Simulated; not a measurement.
Computed results, one entry a study.

```
! title: Polarisability and absorbance of two-dimensional H2PtO2 (model structure)
! method: DFT, PBE, plane-wave PAW, default files, scalar-relativistic, independent-particle optical response without local fields (and 2 further levels or steps)
! program: unnamed code
! settings of one run: response mesh 15×15×1, line width 0.15 eV, carrier damping 0.03 eV, cutoff 420 eV, Fermi-Dirac occupations, smearing width 0.05 eV, geometry relaxed
! cost: 3 runs, 26 s in all on 4 threads of Intel Xeon 6975P-C (Granite Rapids), shared host (the runs of this entry)
! notes: Values taken over the cell’s volume include its vacuum. The program’s warnings: optics band completion and optics on partly filled bands. The Fermi-Dirac width of 0.05 eV acts as an electron temperature of 580 K in the carriers’ term. The carriers’ damping of 0.03 eV is typed, not computed; it shapes the response at the lowest energies. The run has no spin polarisation; magnetic order or correlation, untested here, could change the spectrum. Spin-orbit coupling is left out although heavy atoms are present.
! gap on the path: 0 eV
! strongest absorbance peak: 5.29 eV
! peak absorbance: 9.32 %
CELL_PARAMETERS angstrom
3.66933 0.00000 0.00000
-1.83467 3.17773 0.00000
0.00000 0.00000 18.50000
ATOMIC_POSITIONS crystal
Pt 0.33333 0.66667 0.50000
O 0.00000 0.00000 0.54175
O 0.66667 0.33333 0.45825
H 0.00000 0.00000 0.59456
H 0.66667 0.33333 0.40544
```

[Logs are printed without paths, hosts, clocks, repeated set-up lines and the standing remarks that a program may print on its own settings, such as how far it seeks lower states.]

[Hosts, paths, dates, database ids (printed as entryN), source tags and the programs' standing remarks are cut or masked in the printed files.]
